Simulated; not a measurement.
**GdGa2: parallel and opposed starts**

Does GdGa2 prefer parallel or opposed moments?

Method: PBEsol with U = 6 eV on Gd f; plane-wave spin-polarised DFT, collinear, default PAW files, self-consistent single point.

**1. Set-up**

It takes space group P6/mmm (No. 191, hexagonal). The conventional cell has a = 4.223 Å, b = 4.223 Å, c = 4.137 Å, α = 90.00°, β = 90.00°, γ = 120.00°. Nearest to Gd lie 12 Ga at 3.20 Å. Ga has 3 Ga at 2.44 Å and 6 Gd at 3.20 Å nearest. Farther neighbours are not listed.

**2. Start 1: ferro +**

The density is converged from the given moments; the state reached depends on that start.

All moments start parallel, the simplest order.

Input file input.yaml:

```yaml
crystal:
  lattice:
    - [4.223, 0.0, 0.0]
    - [-2.1115, 3.6572252802, 0.0]
    - [0.0, 0.0, 4.137]
  atoms:
    - { symbol: Gd, position: [0.0, 0.0, 0.0], spin: 7.0 }
    - { symbol: Ga, position: [0.3333333333, 0.6666666667, 0.5] }
    - { symbol: Ga, position: [0.6666666667, 0.3333333333, 0.5] }
magnetization:
  spin_polarized: true
kpoints:
  mp_grid: { grid: [12, 12, 10] }
hamiltonian:
  xc: pbesol
  hubbard:
    sites: [{ species: Gd, l: f, u_eff: 6.0 }]
    projectors: ortho-atomic
scf:
  occupations: { method: fermi_dirac, width: 0.1 }
  lower_state_search: "off"
checkpoint:
  write: ground.run
  compress: false
  write_wavefunctions: false
  write_every: 100000
output:
  write_density: true
  write_potential: true
  elf: true
  volumetric_format: npy
```

The run is started by

```sh
$ dft run input.yaml --threads 4 --pin off --max-ram 8192MiB --backend cpu --events-out ev --progress --plain --runs-dir out
```

Numbers of over 12 decimals in the logs are rounded to 6 here.

What it wrote:

```text
Engine: dft, x86_64-unknown-linux-gnu
Pseudopotentials: kind: paw
Pseudopotential: Gd, paw, valence charge 18, recommended cutoff 420 eV (normal), Gd.paw
Pseudopotential: Ga, paw, valence charge 13, recommended cutoff 420 eV (normal), Ga.paw
Functional definition: PBEsol
  exchange = pbesol_x
  correlation = pbesol_c
Crystal: 3 atoms, lattice volume = 63.894 Å³
Basis set: ecut = 420 eV, 1219 PW (Γ)
Bands: 31, of which v1, the nominal top of the filled ones, is band 22 counted from 1 (21 counted from 0)
Symmetry: 24 space group operations
Space group: P6/mmm (ITA 191), of the structure as read, at distance tolerance 4.0e-5 Å
Magnetic group: BNS 191.233 (UNI 1463), of the structure as read, at distance tolerance 4.0e-5 Å
k-points: 114 of 1440
Non-local potential: Gd, projectors of the file, l = 0: 3, l = 1: 2, l = 2: 2, l = 3: 3
Non-local potential: Ga, projectors of the file, l = 0: 2, l = 1: 2, l = 2: 3, l = 3: 1
PAW form: soft (Blöchl's): semilocal exchange-correlation on the pseudo side does not see the compensation charge
PAW frozen core: Gd, regenerated for the run's functional, and the local potential with it (the file was generated under x = pbe(κ = 0.804, μ = 0.219515), c = pbe(β = 0.066725))
PAW frozen core: Ga, regenerated for the run's functional, and the local potential with it (the file was generated under x = pbe(κ = 0.804, μ = 0.219515), c = pbe(β = 0.066725))
PAW one-centre angular grid: Gd, 590 points (default); XC on 64 Gauss nodes
PAW one-centre angular grid: Ga, 590 points (default); XC on 64 Gauss nodes
Initial density: superposition of atomic densities (chi_scale 0.1, normalization cell, long waves kept (reshape's long-wave potential 0.00 eV rms))
Starting moments: Σ|m| = 7 μB on 1 of 3 sites
Initial wavefunctions: pseudopotential atomic-orbital guess
Functional: x = pbesol(κ = 0.804, μ = 0.123457), c = pbesol(β = 0.046)
SCF iter   1: F=—  HF=-16714.050788 eV  |F-HF|=—  |Δ(HF+E_count)|=         —  Δρ=2.15e-1 (↑1.73e-1 ↓2.15e-1)  dr2=2.02e0  dr2_m=2.17e1  M=7.608 μB ∫|m|=7.725 μB  β_m=1.00  ethr=3.10e-3  ⟨swp⟩=5.6  Hψ=29422  notcnv=0
preconditioner: auto → Kerker (q_TF=auto, 2.564 Å⁻¹)  [metal: Δε(μ)=0.044 eV  Ē_g=14.002 eV  σ=0.100 eV  W_gap=0.11  n_scr=20 (ndim 8)  ℏωp=30.1 eV  f_vac=0.000  D(μ)=1.25/eV (n_scr^D=8)]
spin=Collinear: Kerker preconditioning applied to the charge; magnetization (m = ρ↑ − ρ↓) channel mixes plain (no charge-response kernel on spin).
SCF iter   2: F=—  HF=-16709.982464 eV  |F-HF|=—  |Δ(HF+E_count)|=    4.07e0  Δρ=3.14e-2 (↑1.50e-2 ↓3.14e-2)  dr2=7.89e-1  dr2_m=1.26e-1  M=7.369 μB ∫|m|=7.505 μB  β_m=0.30  ethr=3.10e-3  ⟨swp⟩=2.5  Hψ=16120  notcnv=0  defer=313
SCF iter   3: F=—  HF=-16713.444325 eV  |F-HF|=—  |Δ(HF+E_count)|=    3.46e0  Δρ=1.56e-2 (↑1.28e-2 ↓1.56e-2)  dr2=7.08e-2  dr2_m=9.61e-2  M=7.345 μB ∫|m|=7.471 μB  β_m=0.30  ethr=1.79e-3  ⟨swp⟩=2.6  Hψ=14447  notcnv=0  defer=315
SCF iter   4: F=—  HF=-16714.959466 eV  |F-HF|=—  |Δ(HF+E_count)|=    1.52e0  Δρ=1.07e-2 (↑1.07e-2 ↓9.01e-3)  dr2=1.19e-2  dr2_m=5.27e-2  M=7.322 μB ∫|m|=7.443 μB  β_m=0.30  ethr=1.61e-4  ⟨swp⟩=2.6  Hψ=15366  notcnv=0  defer=315
SCF iter   5: F=—  HF=-16715.671778 eV  |F-HF|=—  |Δ(HF+E_count)|=   7.12e-1  Δρ=8.59e-3 (↑8.59e-3 ↓5.43e-3)  dr2=7.05e-3  dr2_m=2.69e-2  M=7.307 μB ∫|m|=7.423 μB  β_m=0.30  ethr=2.70e-5  ⟨swp⟩=2.5  Hψ=13846  notcnv=0  defer=311
SCF iter   6: F=—  HF=-16715.997492 eV  |F-HF|=—  |Δ(HF+E_count)|=   3.26e-1  Δρ=4.96e-3 (↑4.96e-3 ↓4.32e-3)  dr2=3.18e-4  dr2_m=1.26e-2  M=7.296 μB ∫|m|=7.407 μB  β_m=0.30  ethr=1.60e-5  ⟨swp⟩=2.1  Hψ=12712  notcnv=0  defer=309
Mixer restart at iter 6: flushing history
spin-set hold released at iteration 6 (site moments contracting): the magnetisation degrees of freedom join the quasi-Newton model from the next iteration; the mixer history was flushed
SCF iter   7: F=—  HF=-16716.160828 eV  |F-HF|=—  |Δ(HF+E_count)|=   1.63e-1  Δρ=3.49e-3 (↑3.49e-3 ↓2.78e-3)  dr2=3.69e-4  dr2_m=5.70e-3  M=7.286 μB ∫|m|=7.395 μB  β_m=0.65  ethr=7.23e-7  ⟨swp⟩=2.4  Hψ=13954  notcnv=0  defer=309
SCF iter   8: F=—  HF=-16716.323492 eV  |F-HF|=—  |Δ(HF+E_count)|=   1.63e-1  Δρ=1.06e-3 (↑1.06e-3 ↓3.05e-4)  dr2=4.13e-4  dr2_m=2.62e-4  M=7.258 μB ∫|m|=7.356 μB  β_m=0.61  ethr=7.23e-7  ⟨swp⟩=3.2  Hψ=18549  notcnv=0  defer=304
SCF iter   9: F=—  HF=-16716.323259 eV  |F-HF|=—  |Δ(HF+E_count)|=   2.33e-4  Δρ=2.54e-4 (↑2.54e-4 ↓2.04e-4)  dr2=2.64e-5  dr2_m=2.59e-5  M=7.257 μB ∫|m|=7.355 μB  β_m=0.68  ethr=7.23e-7  ⟨swp⟩=2.1  Hψ=13072  notcnv=0  defer=290
SCF iter  10: F=—  HF=-16716.323297 eV  |F-HF|=—  |Δ(HF+E_count)|=   3.85e-5  Δρ=1.45e-4 (↑1.45e-4 ↓7.74e-5)  dr2=1.74e-5  dr2_m=5.29e-6  M=7.255 μB ∫|m|=7.352 μB  β_m=0.84  ethr=5.99e-8  ⟨swp⟩=2.0  Hψ=12095  notcnv=0  defer=290
SCF iter  11: F=—  HF=-16716.323302 eV  |F-HF|=—  |Δ(HF+E_count)|=   4.25e-6  Δρ=4.13e-5 (↑4.13e-5 ↓3.12e-5)  dr2=3.17e-6  dr2_m=2.44e-7  M=7.254 μB ∫|m|=7.350 μB  β_m=0.76  ethr=3.96e-8  ⟨swp⟩=2.0  Hψ=11387  notcnv=0  defer=288
SCF iter  12: F=—  HF=-16716.323301 eV  |F-HF|=—  |Δ(HF+E_count)|=   1.08e-6  Δρ=1.92e-5 (↑1.51e-5 ↓1.92e-5)  dr2=8.82e-7  dr2_m=3.01e-8  M=7.254 μB ∫|m|=7.350 μB  β_m=0.79  ethr=7.20e-9  ⟨swp⟩=2.0  Hψ=11161  notcnv=0  defer=288
SCF iter  13: F=—  HF=-16716.323301 eV  |F-HF|=—  |Δ(HF+E_count)|=   1.31e-7  Δρ=5.91e-6 (↑4.69e-6 ↓5.91e-6)  dr2=1.34e-7  dr2_m=2.37e-9  M=7.254 μB ∫|m|=7.349 μB  β_m=0.90  ethr=2.00e-9  ⟨swp⟩=2.0  Hψ=11813  notcnv=0  defer=288
SCF iter  14: F=-16716.323300 eV  HF=-16716.323300 eV  |F-HF|=5.17e-9  |Δ(HF+E_count)|=   2.54e-8  Δρ=1.21e-6 (↑1.13e-6 ↓1.21e-6)  dr2=9.23e-9  dr2_m=7.65e-12  M=7.254 μB ∫|m|=7.349 μB  ethr=2.27e-10  ⟨swp⟩=6.3  Hψ=19443  notcnv=0
SCF 1 converged in 14 iterations: F = -16716.323300 eV  dr2 = 9.23e-9
  greatest PAW one-centre occupation: 0.998 electrons in one spin orbital (limit 2), on the Gd atom at site 0 (counted from 0), in its partial waves of l = 0
SCF converged after 14 iterations
Magnetization: 7.2536 μB (25.6268 up, 18.3732 down)
Absolute magnetization: 7.3450 μB (∫|ρ↑−ρ↓|, with the PAW one-centre terms)
Spin contamination: 0.0211 ħ² per cell (⟨S²⟩ above its minimum at these occupations)
Per-site moments (μB) at R_I (Å): [(7.134825, 1.318921), (-0.014556, 1.005737), (-0.014556, 1.005737)]
Free energy (F): -16716.323300 eV
Harris-Foulkes:  -16716.323300 eV  (|F-HF|=5.17e-9)
Internal energy: -16716.279905 eV  (E = F + TS)
E sigma→0 (E₀):  -16716.301603 eV
Entropy (-TS):   -0.043395 eV (-14.465 meV/atom)
Fermi energy:    11.825870 eV
--- Per-component energies (eV) ---
  E_band       = -74.911318
  E_kinetic    = 638.189516
  E_local      = -5591.547128  (includes V_loc(G=0)·N_el)
  E_nonlocal   = 1134.467517
  E_hartree    = 2527.285561
  E_xc         = -371.704611
  E_vxc        = -372.451488  (∫ρ·V_xc dr)
  E_hubbard    = 0.073339  (on-site DFT+U / exact-exchange correction)
  E_vhub       = -20.882210  (the Hubbard potential's part of the band-sum identity)
  E_paw        = -10238.857128  (= ΣΔE_a)
  E_vpaw       = -917.261354  (= ΣTr[D̂ρ^β])
  E_aug_tail   = -0.000223  (compensation charges beyond the density's cutoff)
  E_ewald      = -4816.573875
  E_core_change = 2.387126  (= ΣΔE_core)
  E_smearing   = -0.043395  (= −TS)
  E_closure    = -0.000000  (closes the sum)
  Σ components = -16716.323300   (vs F -16716.323300, Δ=0.00e0)
--- Band table (eV; the first three rows and the last of 228) ---
  k-point 0 ↑: bands = [... 18 lower, 3.6901, 3.7042, 3.7042, 3.7340, 10.8133, 10.8133, 11.2786, 11.9308, ... 5 higher]
  k-point 1 ↑: bands = [... 18 lower, 3.6921, 3.7020, 3.7020, 3.7340, 10.5652, 10.9023, 10.9023, 12.4037, ... 5 higher]
  k-point 2 ↑: bands = [... 18 lower, 3.6962, 3.6976, 3.6976, 3.7341, 9.4806, 11.1664, 11.1664, 13.0538, ... 5 higher]
  k-point 113 ↓: bands = [... 18 lower, 10.8577, 14.6462, 14.8420, 14.8420, 14.8974, 14.9508, 14.9508, 14.9921, ... 5 higher]
Occupation matrices written to <dir>
```

Elapsed: 8.8 s, on 4 threads of Intel Xeon 6975P-C (Granite Rapids), shared host; peak memory 0.75 GiB.

Site moment by atom:

| atom | site moment (μB) |
| --- | --- |
| Gd1 | 7.13 |
| Ga2 | -0.01 |
| Ga3 | -0.01 |

The run ends ferromagnetic, with moments up to 7.13 μB.

Spin density in the ab plane at fractional z = 0.500, with atoms of Ga within 0.2 Å of it.

Ten even steps from '_' (-0.73 × 1e-2 e/Å³) to '@' (1.68 × 1e-2 e/Å³), each cell a mean:
```
****++==::..____..::==++****
**++==--....____..--==++****
====--....::::..::--==++++++
--::....==##--....::--======
::....--@@%%::....::::----::
____..--++--..____....::....
____........______......____
__........______..::--::____
..::::::::..__..--%%##::....
----==----::....++@@==....::
==++++==--::....----....--==
++**++++==::..........--==++
******++--::..____..::==++**
****++==--..______::--==****
```
Columns run along a (4.2 Å), rows up along b (4.2 Å). Atoms in or near the plane, at fractional coordinates: Ga at (0.33, 0.67), Ga at (0.67, 0.33).

Valence density in the ab plane at fractional z = 0.500, with atoms of Ga within 0.2 Å of it. It is the smooth field of the valence electrons, not physical close to the nuclei.

Values in e/Å³, 14 rows by 14 columns, each cell a mean:
```
 0  0  0  0  0  0  0  0  0  0  0  0  0  0
 0  0  0  0  0  1  1  1  0  0  0  0  0  0
 0  0  0  1  2  5  4  1  0  0  0  0  0  0
 0  0  1  3 14 23 10  1  0  0  0  0  0  0
 0  0  1  9 33 29  7  1  0  0  0  0  0  0
 0  1  2  8 16  8  2  0  0  0  0  0  0  0
 0  1  1  3  3  1  1  0  0  1  1  1  1  0
 0  0  1  1  1  0  0  1  2  7 10  4  1  0
 0  0  0  0  0  0  0  1  8 29 23  5  1  0
 0  0  0  0  0  0  1  3 16 33 14  2  0  0
 0  0  0  0  0  0  1  3  8  9  3  1  0  0
 0  0  0  0  0  0  1  1  2  1  1  0  0  0
 0  0  0  0  0  0  0  1  1  0  0  0  0  0
 0  0  0  0  0  0  0  0  0  0  0  0  0  0
```
Columns run along a (4.2 Å), rows up along b (4.2 Å). Atoms in or near the plane, at fractional coordinates: Ga at (0.33, 0.67), Ga at (0.67, 0.33).

ELF in the ab plane at fractional z = 0.500, with atoms of Ga within 0.2 Å of it. It is the smooth field of the valence electrons, not physical close to the nuclei.

Ten even steps from '_' (0.04) to '@' (0.50), each cell a mean:
```
--==**%%%%######%%%%##++--::
==++##**++++==++++####++==--
**##**++--....--++####**++++
%%##++::______--++%%%%######
@@##==__......==##@@%%####%%
@@**--____..--##@@##++++++%%
@@**==::::==**@@##==----++##
@@**++++++##@@**--..__..==##
@@##****%%@@##==....__..++##
@@%%##%%@@%%++::__..__--++%%
##****##%%**++::____::++**%%
====++**##**++==--==++**##**
----==**%%##******######++==
::--==##@@@@@@@@@@@@%%**==--
```
Columns run along a (4.2 Å), rows up along b (4.2 Å). Atoms in or near the plane, at fractional coordinates: Ga at (0.33, 0.67), Ga at (0.67, 0.33).

**3. Start 2: antiferro q=(0,0,1/2) +−**

Wavevectors q are in fractions of the reciprocal vectors of the first cell as typed.

Opposed moments come next; the k mesh has the same density, so that energies compare.

This order needs a doubled cell of 6 atoms.

input.yaml, the sections that differ from step 2:

```yaml
crystal:
  lattice:
    - [4.223, 0.0, 0.0]
    - [-2.1115, 3.6572252802, 0.0]
    - [0.0, 0.0, 8.274]
  atoms:
    - { symbol: Gd, position: [0.0, 0.0, 0.0], spin: 7.0 }
    - { symbol: Gd, position: [0.0, 0.0, 0.5], spin: -7.0 }
    - { symbol: Ga, position: [0.3333333333, 0.6666666667, 0.25] }
    - { symbol: Ga, position: [0.3333333333, 0.6666666667, 0.75] }
    - { symbol: Ga, position: [0.6666666667, 0.3333333333, 0.25] }
    - { symbol: Ga, position: [0.6666666667, 0.3333333333, 0.75] }
kpoints:
  mp_grid: { grid: [12, 12, 5] }
# magnetization, hamiltonian, scf, checkpoint: as in step 2
# output: removed
```

What it wrote:

```text
[...]
Crystal: 6 atoms, lattice volume = 127.787 Å³
Basis set: ecut = 420 eV, 2493 PW (Γ)
Bands: 62, of which v1, the nominal top of the filled ones, is band 44 counted from 1 (43 counted from 0)
Symmetry: 24 space group operations
[...]
k-points: 57 of 720
[...]
Starting moments: Σ|m| = 14 μB on 2 of 6 sites
Starting magnetic order: antiferromagnet; a translation exchanges its spin sublattices: spin-degenerate at every k-point
[...]
SCF iter   1: F=—  HF=-33428.122198 eV  |F-HF|=—  |Δ(HF+E_count)|=         —  Δρ=1.96e-1 (↑1.96e-1 ↓1.96e-1)  dr2=4.05e0  dr2_m=4.36e1  M=0.000 μB ∫|m|=15.304 μB  β_m=1.00  ethr=3.10e-3  ⟨swp⟩=5.6  Hψ=12884  notcnv=0  defer=80
[...]
SCF iter  14: F=-33432.639993 eV  HF=-33432.639993 eV  |F-HF|=7.24e-9  |Δ(HF+E_count)|=   3.35e-8  Δρ=9.86e-7 (↑9.86e-7 ↓9.86e-7)  dr2=1.26e-8  dr2_m=1.98e-11  M=0.000 μB ∫|m|=14.583 μB  ethr=1.14e-10  ⟨swp⟩=3.0  Hψ=7496  notcnv=0
SCF 1 converged in 14 iterations: F = -33432.639993 eV  dr2 = 1.26e-8
[...]
SCF converged after 14 iterations
Magnetization: 0.0000 μB (44.0000 up, 44.0000 down)
Absolute magnetization: 14.5814 μB (∫|ρ↑−ρ↓|, with the PAW one-centre terms)
[...]
Per-site moments (μB) at R_I (Å): [(7.120896, 1.318921), (-7.120896, 1.318921), (3.201523558257846e-16, 1.005737), (4.66522197666751e-16, 1.005737), (1.4599728639886806e-16, 1.005737), (3.1749978440217436e-16, 1.005737)]
Free energy (F): -33432.639993 eV
[...]
Internal energy: -33432.549709 eV  (E = F + TS)
E sigma→0 (E₀):  -33432.594851 eV
Entropy (-TS):   -0.090284 eV (-15.047 meV/atom)
Fermi energy:    11.804798 eV
[...]
Occupation matrices written to <dir>
```

It took 10 s on 4 threads; peak memory 1.1 GiB; 37 s of CPU time.

Site moment by atom:

```csv
atom,site moment (μB)
Gd1,7.12
Gd2,-7.12
Ga3,0.00
Ga4,0.00
Ga5,0.00
Ga6,0.00
```

The run ends antiferromagnetic, with moments up to 7.12 μB, 1.10 meV an atom above the first run in free energy.

(Part 1 of 2 ends here.)

[Logs and program files are shortened in this print: banners, set-up blocks, solver, clock and traceback lines can be left out without a mark of their own.]

[Logs are printed without paths, hosts, clocks, repeated set-up lines and the standing remarks that a program may print on its own settings, such as how far it seeks lower states.]

[Hosts, paths, dates, database ids (printed as entryN), source tags and the programs' standing remarks are cut or masked in the printed files.]

[Where a cell is said to come from a database of computed structures, the database is the Materials Project.]
